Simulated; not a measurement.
## BeSe (F-43m): refractive index against wavelength

The refractive index of BeSe (F-43m) below the direct gap (4.69 eV on the mesh) is read from one computed spectrum, n = √(Re ε).

Symmetry: F-43m, No. 216, cubic system. The conventional cell has a = 5.070 Å, b = 5.070 Å, c = 5.070 Å, α = 90.00°, β = 90.00°, γ = 90.00°. Around Se on site c lie 4 Be at 2.20 Å. Be on site a is surrounded by 4 Se at 2.20 Å.

Method: PBE, independent particles, k-mesh 10×10×10 with interpolation inside its cells, Gaussian parameter 0.15 eV.

Launch of the response step: `dft run input.yaml --threads 4 --pin off --max-ram 8192MiB --backend cpu --events-out ev --progress --plain --runs-dir out`. The run took 7 s, on 4 threads of Arm Neoverse V1 (shared host).

```
wavelength (nm)  photon energy E (eV)       n
           1064                 1.165  2.5876
            850                 1.459  2.6075
            700                 1.771  2.6347
            633                 1.959  2.6543
            532                 2.331  2.7016
            450                 2.755       ?
            405                 3.061  2.8370
```

In the single-oscillator model n² − 1 = E₀E_d/(E₀² − E²), so 1/(n² − 1) = E₀/E_d − E²/(E₀E_d) is linear in E².

Working, on the rows shown:

| x = E² (eV²) | y = 1/(n² − 1) |
| --- | --- |
| 1.35784 | 0.175572 |
| 2.12762 | 0.172442 |
| 3.13716 | 0.168304 |
| 3.83641 | 0.165418 |
| 5.43137 | 0.158764 |
| 9.37179 | 0.141873 |

Means: x̄ = 4.2104, ȳ = 0.16373. Σ(x − x̄)(y − ȳ) = -0.1763, Σ(x − x̄)² = 41.9. Slope = -0.1763 / 41.9 = -0.004209; intercept = ȳ − slope · x̄ = 0.18145. Turned back into n, the line misses the rows shown by at most 0.0013.

Task: What does the fit predict for the withheld row, and how well does it do?

Result: At x = 7.5912 the line gives y = 0.1495, that is 2.7729. The run gave 2.7721, so the interpolation is off by 0.0008, 0.3 % of the range in the table.

Refitted with all rows, the slope is -0.004203 and the intercept 0.18144. These give E₀ = √(intercept/−slope) = 6.57 eV and E_d = E₀/intercept = 36.2 eV; E₀ is 1.4 times the direct gap. The electronic limit at long wavelengths, without lattice vibrations, is n = √(1 + 1/intercept) = 2.552. The cell comes from an older database entry, whose edges can be off by a per cent or so. Excitons are left out and so are local fields; PBE gaps are as a rule too small. Spin-orbit coupling is left out.

[Logs are printed without paths, hosts, clocks, repeated set-up lines and the standing remarks that a program may print on its own settings, such as how far it seeks lower states.]
